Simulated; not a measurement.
# TiO2 (Rutile, P4_2/mnm): from the cell to its phonons, part 3 of 3

Aim: the vibrations of TiO2 (Rutile, P4_2/mnm), their spectra, and whether the structure is stable.

DFT PBE, scalar-relativistic, plane waves, PAW.

So far. Step 3 (Relaxing to small forces for the phonons): The largest force component left is 0.40 meV/Å and the pressure is 0.004 GPa, within the tolerances set. The cell now holds 10.65 Å³/atom. Step 4 (Linear response at the zone centre): Before it was imposed, the acoustic sum rule was missed by 1.4e-4 eV/Å². Small misses are needed for a sound result but don't prove that mesh and cutoff are converged. The relaxed cell has a = 4.643, c = 2.964 Å (conventional setting).

### 5. Phonons on a q mesh

Stability and thermal properties need the whole zone. Linear response on a 2×2×4 q mesh gives force constants as far as a supercell of that size would.

input.yaml reads:

```yaml
crystal:
  lattice:
    - [4.6434090544, 0.0, 0.0]
    - [0.0, 4.6434090544, 0.0]
    - [0.0, 0.0, 2.9638325147]
  atoms:
    - { symbol: Ti, position: [0.0, 0.0, 0.0] }
    - { symbol: Ti, position: [0.5, 0.5, 0.5] }
    - { symbol: O, position: [0.3051253062, 0.3051253062, 0.0] }
    - { symbol: O, position: [0.1948746938, 0.8051253062, 0.5] }
    - { symbol: O, position: [0.6948746938, 0.6948746938, 0.0] }
    - { symbol: O, position: [0.8051253062, 0.1948746938, 0.5] }
kpoints:
  mp_grid: { grid: [6, 6, 8] }
hamiltonian:
  xc: pbe
scf:
  occupations: { method: fixed }
output:
  eigenvalues: true
phonons:
  method: dfpt
  qmesh: [2, 2, 4]
  temperatures: { t_max: 1000, t_step: 50 }
  qpath:
    path:
      - [[0.0, 0.0, 0.0], [0.0, 0.5, 0.0], [0.5, 0.5, 0.0], [0.0, 0.0, 0.0], [0.0, 0.0, 0.5], [0.0, 0.5, 0.5], [0.5, 0.5, 0.5], [0.0, 0.0, 0.5]]
      - [[0.0, 0.5, 0.0], [0.0, 0.5, 0.5]]
      - [[0.5, 0.5, 0.0], [0.5, 0.5, 0.5]]
    npoints: 10
```

Launch:

```sh
$ dft run input.yaml --threads 4 --pin off --max-ram 14336MiB --backend cpu --events-out ev --progress --plain --runs-dir out
```

Numbers of over 12 decimals in the logs are rounded to 6 here.

What it wrote:

```text
Warning: phonons: the dynamical matrix that this run interpolates holds no multipole term above the dipole-dipole one, and a site of this crystal is no centre of inversion, so its interpolated transverse optical and acoustic branches and sound speeds can stay off near Gamma, and the density of states and the thermodynamics with them. What a run solves at a wave vector of phonons.qpoints, Gamma apart, where the deck admits one, is free of this, and under fd what a larger phonons.supercell samples
[...]
Crystal: 6 atoms, lattice volume = 63.904 Å³
Basis set: ecut = 420 eV, 1241 PW (Γ), exchange–correlation on 64×64×40 points (8 copies of the dense FFT grid, shifted against one another)
Bands: 30, of which v1, the nominal top of the filled ones, is band 24 counted from 1 (23 counted from 0)
Symmetry: 16 space group operations
k-points: 50 of 288
[...]
SCF iter   1: F=—  HF=-7277.304079 eV  |F-HF|=—  |Δ(HF+E_count)|=         —  Δρ=2.27e-3  dr2=2.15e-3  ethr=1.77e-3  ⟨swp⟩=3.7  Hψ=5575  notcnv=0  defer=115
[...]
SCF iter   9: F=-7277.305152 eV  HF=-7277.305152 eV  |F-HF|=3.64e-12  |Δ(HF+E_count)|=  1.63e-10  Δρ=9.90e-8  dr2=5.57e-12  ethr=1.00e-12  ⟨swp⟩=10.6  Hψ=7481  notcnv=0
SCF 1 converged in 9 iterations: F = -7277.305152 eV  dr2 = 5.57e-12
[...]
k-points: 104 of 288 (irreducible under 2 space group operations, time reversal used)
[...]
SCF iter   1: F=—  HF=-7277.305152 eV  |F-HF|=—  |Δ(HF+E_count)|=         —  Δρ=1.36e-7  dr2=1.21e-11  ethr=5.45e-9  ⟨swp⟩=3.2  Hψ=20678  notcnv=0  defer=388
eigensolver tolerance schedule: the retry pair's looser diagonalisation over-reported the residual by 215778.14 of it (diagonalisation noise at 0.61 of the residual, at the tolerance the schedule requests for it); recorded, not acted on — ethr = c·dr2/N_el stays at c = 1.0e-1
[...]
SCF iter   2: F=-7277.305152 eV  HF=-7277.305152 eV  |F-HF|=6.37e-12  |Δ(HF+E_count)|=  3.87e-10  Δρ=1.15e-7  dr2=8.25e-12  ethr=1.00e-12  ⟨swp⟩=8.8  Hψ=11766  notcnv=0
SCF 2 converged in 2 iterations: F = -7277.305152 eV  dr2 = 8.25e-12
[...]
── the response to a field inside a basis, on 6×6×8 k-points: an SCF that follows is theirs, and a resumed run solves both again ──
Bands: 25, of which v1, the nominal top of the filled ones, is band 24 counted from 1 (23 counted from 0)
k-points: 24 of 288
[...]
Eigensolver: Dense (24 Hₖ)
SCF iter   1: F=—  HF=-7277.292957 eV  |F-HF|=—  |Δ(HF+E_count)|=         —  Δρ=5.05e-4  dr2=2.96e-5  ethr=1.00e-1
[...]
SCF iter   4: F=-7277.292966 eV  HF=-7277.292966 eV  |F-HF|=2.90e-9  |Δ(HF+E_count)|=   5.16e-7  Δρ=1.47e-5  dr2=7.72e-8  ethr=5.77e-9
SCF 1 converged in 4 iterations: F = -7277.292966 eV  dr2 = 7.72e-8
[...]
NSCF: frozen V_eff on 50 k-points
[...]
DFPT response loops at q = (0, 0, 0) (fractional): preconditioner auto → Resta (q_TF=auto, 2.601 Å⁻¹)  ε∞=5.7 (no band partly filled); β = 1.00, the filter's whole step (`scf.mixing.beta` (0.50) is not read by the response loops at its default; to damp them type it under 1.00, their step now; it binds the ground state too); Broyden in place of MSR1
[...]
SCF converged after 9 iterations
Free energy (F): -7277.305152 eV
[...]
Internal energy: -7277.305152 eV  (E = F + TS)
E sigma→0 (E₀):  -7277.305152 eV
Fermi energy:    8.760844 eV
[...]
--- Band table (eV; the first three rows and the last of 50) ---
  k-point 0: bands = [... 20 lower, 8.0999, 8.3339, 8.3339, 8.7608, 10.6203, 10.9048, 11.1734, 11.2493, ... 2 higher]
  k-point 1: bands = [... 20 lower, 7.4831, 8.0337, 8.0337, 8.6974, 10.9791, 11.0463, 11.0677, 11.4377, ... 2 higher]
  k-point 2: bands = [... 20 lower, 7.0267, 7.3193, 7.3193, 8.3546, 10.9643, 11.2866, 11.5658, 11.8505, ... 2 higher]
  k-point 49: bands = [... 20 lower, 7.5531, 7.5531, 8.0948, 8.0948, 11.3166, 11.3166, 11.9303, 11.9303, ... 2 higher]
--- Phonons (Γ-DFPT): 4 representative perturbations + reference (Σ response iterations 16) ---
  ASR residual: 4.764e-5 → 0.000e0 eV/Å²; symmetrization residual: 3.641e-6 eV/Å²
  ASR residual per site (eV/Å²): 4.76e-5 4.76e-5 3.66e-5 3.66e-5 3.66e-5 3.66e-5
[...]
Unit cell's response to a homogeneous field: 3 representative field directions (Σ response iterations 15)
  ε∞ (high-frequency dielectric tensor):
        7.320209     0.000000     0.000000
        0.000000     7.320209     0.000000
        0.000000     0.000000     8.901052
  ε⁰ (static dielectric tensor): not given — the deck does not say what the cell's rigid motions are, and on a molecule in a box or a wire the rigid rotations would enter the sum over the modes at Γ. For a crystal or a slab, whose only rigid motions are the translations, set phonons.rigid_motions: translations.
  Born effective charges Z* (e; rows j = field, columns β = displacement):
    site 0:
         6.21208    1.01370    0.00000
         1.01370    6.21208    0.00000
         0.00000    0.00000    7.74019
    site 1:
         6.21208   -1.01370    0.00000
        -1.01370    6.21208    0.00000
         0.00000    0.00000    7.74019
    site 2:
        -3.10604   -1.77358    0.00000
        -1.77358   -3.10604    0.00000
         0.00000    0.00000   -3.87009
    site 3:
        -3.10604    1.77358    0.00000
         1.77358   -3.10604    0.00000
         0.00000    0.00000   -3.87009
    site 4:
        -3.10604   -1.77358    0.00000
        -1.77358   -3.10604    0.00000
         0.00000    0.00000   -3.87009
    site 5:
        -3.10604    1.77358    0.00000
         1.77358   -3.10604    0.00000
         0.00000    0.00000   -3.87009
  Z* charge neutrality: 6.637e-3 e pre-enforcement
  solved inside a basis spanned on the 6×6×8 k-mesh, on 6×6×8 k-points, its susceptibility summed on 8×8×12: ε∞ is read to err by 2.7e-2, Z* by 4.0e-2 e; Z* is corrected for what the basis lacks
  optical modes at Γ without the LO–TO term, one row a degenerate level:
      ω (cm⁻¹)  modes    IR ((D/Å)²/amu)
       -107.16      1           144.1427
        -74.42      2           191.2693
        -37.74      1             0.0000
        150.13      1             0.0000
        354.56      2             3.1768
        356.04      1             0.0000
        417.31      1             0.0000
        428.96      2             0.0000
        469.19      2            29.5152
        566.69      1             0.0000
        770.67      1             0.0000
  optical modes at Γ + LO–TO along q̂ = [1.0000, 0.0000, 0.0000]:
      ω (cm⁻¹)  modes    IR ((D/Å)²/amu)
       -107.16      1           144.1427
        -74.42      1            95.6347
        -37.74      1             0.0000
        150.13      1             0.0000
        348.66      1             0.4812
        354.56      1             1.5884
        356.04      1             0.0000
        417.31      1             0.0000
[...]
optical modes at Γ + LO–TO along q̂ = [0.0000, 1.0000, 0.0000]:
      ω (cm⁻¹)  modes    IR ((D/Å)²/amu)
[...]
770.67      1             0.0000
  optical modes at Γ + LO–TO along q̂ = [0.0000, 0.0000, 1.0000]:
      ω (cm⁻¹)  modes    IR ((D/Å)²/amu)
        -74.42      2           191.2693
        -37.74      1             0.0000
        150.13      1             0.0000
        354.56      2             3.1768
        356.04      1             0.0000
        417.31      1             0.0000
        428.96      2             0.0000
        469.19      2            29.5152
        566.69      1             0.0000
        727.32      1           144.1427
        770.67      1             0.0000
--- Phonons (arbitrary-q DFPT): 9 irreducible q on the 2×2×4 mesh ---
  q = [0.0000, 0.0000, 0.0000] (star 1, of the zone-centre solve; hermiticity 4.99e-7, symmetrization 3.24e-13): -107.16 -74.42 -74.42 -37.74 -0.00 -0.00 0.00 150.13 354.56 354.56 356.04 417.31 428.96 428.96 469.19 469.19 566.69 770.67
  q = [0.0000, 0.0000, 0.2500] (star 2, 4 solved perturbations in 528 linear systems a pass and spin channel, the states on 160 of 288 k-point pairs; hermiticity 1.52e-7, symmetrization 3.08e-13): -64.01 -64.01 183.22 223.53 223.53 280.61 311.29 315.09 315.09 383.26 383.26 384.47 444.01 449.99 449.99 543.78 713.36 729.24
[...]
q = [0.0000, -0.5000, 0.0000] (star 2, 6 solved perturbations on 100 of 288 k-point pairs; hermiticity 1.68e-5, symmetrization 8.39e-6): -49.66 -49.66 191.17 191.17 250.29 250.29 252.16 252.16 308.76 308.76 364.09 364.09 432.65 432.65 526.54 526.54 758.61 758.61
[...]
sum rule: each row above includes the acoustic sum rule's correction from the zone centre's row sums; it moved no ω² by more than (0.79 cm⁻¹)²
  mesh force constants: q→R imaginary residual 9.22e-18; ASR residual 4.764e-5 → 0.000e0 eV/Å²; symmetrization residual 1.066e-14 eV/Å²
  interpolated dispersion: 94 rows × 18 modes
  density of states and harmonic sums: on the 14×14×24 q-mesh, interpolated from the force constants of a 2×2×4 supercell (with the dipole–dipole term)
  largest difference from the sums on the solved wave vectors: F 1.58e-1 eV, S 2.20e-4 and C_V 6.12e-5 eV/K
  zero-point energy: 0.387303 eV/cell   skipped modes (ω ≤ 0): 502, of them read as no rigid motion or as one in doubt: 499 (9.719e-1 modes/cell left out, lowest -107.16 cm⁻¹)   left out of the sums: 5.40e-2 of the cell's modes: C_V's classical limit lies that fraction below 3 k_B per atom; for a crystal, a wire or a layer, F and S can be off by more, and a phonons.interpolated_qmesh denser along its periods is the remedy for the sampling
```

Elapsed: 4.9 min, on 4 threads of Arm Neoverse V1, shared host; peak memory 1.3 GiB.

This step gave:

```yaml
sum_rule_residual_before_enforcement: 4.76e-5 eV/Å²
lowest_frequency_on_the_path: -107.2 cm⁻¹
highest_frequency_on_the_path_or_at_a_solved_wavevector: 770.7 cm⁻¹
lowest_mode_on_the_q_mesh_acoustic_modes_at_gamma_apart: -107.2 cm⁻¹
```

Frequencies (cm⁻¹) solved at each irreducible wavevector; negative means imaginary. Frequencies by wavevector, by row:

```csv
q in reciprocal lattice units,star,mode 1,mode 2,mode 3,mode 4,mode 16,mode 17,mode 18
0 0 0,1,-107.2,-74.4,-74.4,-37.7,469.2,566.7,770.7
0 0 0.25,2,-64,-64,183.2,223.5,543.8,713.4,729.2
0 0 -0.5,1,45.8,45.8,200.8,200.8,523.8,671.2,671.2
0 -0.5 0,2,-49.7,-49.7,191.2,191.2,526.5,758.6,758.6
0 -0.5 0.25,4,69.4,69.4,201.6,201.6,525.6,704.6,704.6
0 -0.5 -0.5,2,-60.7,-60.7,75.8,75.8,523,645.9,645.9
-0.5 -0.5 0,1,-53.8,-53.8,-45.1,-45.1,519.9,740.2,740.2
-0.5 -0.5 0.25,2,-74.5,-74.5,230.5,230.5,480.6,712.5,712.5
-0.5 -0.5 -0.5,1,58.3,58.3,183.3,183.3,464.8,676.4,676.4
```

Interpolated from a 2×2×4 q mesh, with the LO-TO term (at Γ the limit along the path; where Γ stands inside the path, tables give the limit on arrival). Phonon branches along the path, in cm⁻¹:

```csv
point,branch 1,branch 2,branch 3,branch 4,branch 15,branch 16,branch 17,branch 18
Γ,-107,-74,-38,0,469,567,744,771
halfway,-71,-39,122,124,492,557,749,767
X,-50,-50,191,191,526,526,759,759
halfway,-47,-47,158,158,514,514,755,755
M,-54,-54,-45,-45,520,520,740,740
halfway,-61,-41,80,147,505,533,757,767
Γ,-107,-74,-38,0,469,567,744,771
halfway,-64,-64,183,224,450,544,713,729
Z,46,46,201,201,524,524,671,671
halfway,50,50,135,135,524,524,660,660
R,-61,-61,76,76,523,523,646,646
halfway,56,56,139,139,496,496,664,664
A,58,58,183,183,465,465,676,676
halfway,34,55,56,201,507,514,647,675
Z,46,46,201,201,524,524,671,671
jump to X,-50,-50,191,191,526,526,759,759
halfway,69,69,202,202,526,526,705,705
R,-61,-61,76,76,523,523,646,646
jump to M,-54,-54,-45,-45,520,520,740,740
halfway,-74,-74,230,230,481,481,713,713
A,58,58,183,183,465,465,676,676
```

Tetrahedra on a 14×14×24 mesh, mean over bins of 10 cm-1. Interpolated from a 2×2×4 q mesh. Phonon density of states against wavenumber; read off at these points:

wavenumber (cm⁻¹), phonon density of states (1/cm⁻¹/cell) and a bar:
```
     -105     0.0000 
      -85     0.0004 
      -55     0.0161 ######
      -35     0.0185 #######
       -5     0.0089 ###
       15     0.0093 ####
       35     0.0155 ######
       65     0.0134 #####
       85     0.0046 ##
      105     0.0055 ##
      135     0.0082 ###
      155     0.0122 #####
      185     0.0328 #############
      205     0.0456 ##################
      225     0.0321 ############
      255     0.0307 ############
      275     0.0383 ###############
      285     0.0484 ###################
      295     0.0441 #################
      325     0.0362 ##############
      345     0.0378 ###############
      375     0.0423 ################
      395     0.0307 ############
      415     0.0225 #########
      435     0.0771 ##############################
      445     0.0552 #####################
      465     0.0159 ######
      485     0.0282 ###########
      515     0.0332 #############
      535     0.0163 ######
      565     0.0043 ##
      585     0.0000 
      605     0.0000 
      635     0.0000 
      655     0.0101 ####
      675     0.0205 ########
      705     0.0170 #######
      725     0.0174 #######
      755     0.0203 ########
      775     0.0001
```

The partial phonon density of states has structure finer than the step of the table below, so its rows give means over 25 cm⁻¹, whole bins alone (the curve runs from -117 to 804 cm⁻¹). Peaks (cm⁻¹: height): O 201.4: 0.0299, 288.3: 0.0351, 369.4: 0.0346, 433.1: 0.0682, 508.4: 0.0247, 745.9: 0.0180; Ti -47.7: 0.0217, 50.8: 0.0267, 201.4: 0.0144, 328.8: 0.012, 491.0: 0.00978.

Phonopy on the run's constants, 13x13x19 mesh, Gaussian sigma 6.6 cm-1. Interpolated from a 2×2×4 q mesh. Partial phonon density of states against wavenumber; means over each step; values in 1/cm⁻¹/cell:

```csv
wavenumber (cm⁻¹),O,Ti
-100,6.2e-5,1.2e-4
-75,1.9e-4,0.00386
-50,2.1e-4,0.0183
-25,9.7e-5,0.0142
0,4.0e-5,0.00418
25,1.4e-4,0.0109
50,4.4e-4,0.0233
75,7.3e-4,0.00852
100,0.00140,0.00386
125,0.00193,0.00419
150,0.00474,0.00751
175,0.0127,0.00987
200,0.0269,0.0133
225,0.0231,0.00938
250,0.0210,0.00947
275,0.0289,0.0113
300,0.0312,0.00889
325,0.0246,0.0110
350,0.0282,0.00830
375,0.0310,0.00656
400,0.0193,0.00782
425,0.0481,0.00860
450,0.0341,0.00793
475,0.0149,0.00822
500,0.0225,0.00871
525,0.0205,0.00344
550,0.00953,4.3e-4
575,0.00163,3.0e-5
600,1.2e-6,0
625,1.4e-4,3.2e-6
650,0.00639,3.0e-4
675,0.0155,0.00134
700,0.0150,0.00203
725,0.0155,0.00210
750,0.0163,0.00176
775,0.00334,2.6e-4
```

Symmetry leaves 9 wavevectors to solve. The lowest mode among them, the acoustic zeros apart, lies at Γ and is imaginary, 107.2i cm⁻¹, so the energy falls along it.

### 6. Outcome

- space group after relaxation (within 0.01 Å): P4_2/mnm
- volume per atom: 10.7 Å³
- gap on the k-mesh: 1.86 eV
- highest optical mode at the zone centre (no LO-TO term): 771 cm⁻¹
- lowest optical zone-centre mode: -107 cm⁻¹
- lowest mode on the q mesh (acoustic modes at Γ apart): -107 cm⁻¹
- highest frequency on the path or at a solved wavevector: 771 cm⁻¹
- imaginary modes on the 2×2×4 q mesh: yes

**Reading.** Modes are clearly imaginary (beyond 10i cm⁻¹) at 6 of the 9 irreducible wavevectors, most at Γ (107.2i cm⁻¹), so this structure is not a minimum of the energy. Without the field, the optical modes at Γ span -107 to 771 cm⁻¹ (negative means imaginary). The highest mode in this list at Γ, 770.7 cm⁻¹, is mostly motion of O (100 % of the kinetic energy). The program warns that the interpolation holds no quadrupole term, so branches close to Γ can be off in this crystal. These are harmonic frequencies at zero temperature: anharmonic shifts, linewidths and thermal expansion are left out.

Comparison with the measured values:

| quantity | measured | PBE, PAW |
| --- | --- | --- |
| lattice constant a (Å) | 4.592 | 4.643 (+1.1 %) |
| lattice constant c (Å) | 2.958 | 2.964 (+0.2 %) |
| band gap (least gap) (eV) | 3.03 | 1.86 (-1.17 eV) |

Measured values from arxiv:1502.04667 (2015) and arxiv:1612.05679 (2016).

How well it matches: The lattice constant a is off by +1.1 %: fair agreement. The lattice constant c is off by +0.2 %: good agreement. The band gap is off by -1.17 eV: a clear miss. Local and semilocal functionals usually give gaps below the measured ones. Zero-point and thermal motion shift the measured gap. The grades are ours: good and fair within 0.7 and 1.5 % for the lattice constant a and 0.8 and 2 % for the lattice constant c. For lattice constants the calculation has a static lattice, without zero-point motion or thermal expansion (measured at up to 300 K).

[Logs are printed without paths, hosts, clocks, repeated set-up lines and the standing remarks that a program may print on its own settings, such as how far it seeks lower states.]

[Hosts, paths, dates, database ids (printed as entryN), source tags and the programs' standing remarks are cut or masked in the printed files.]
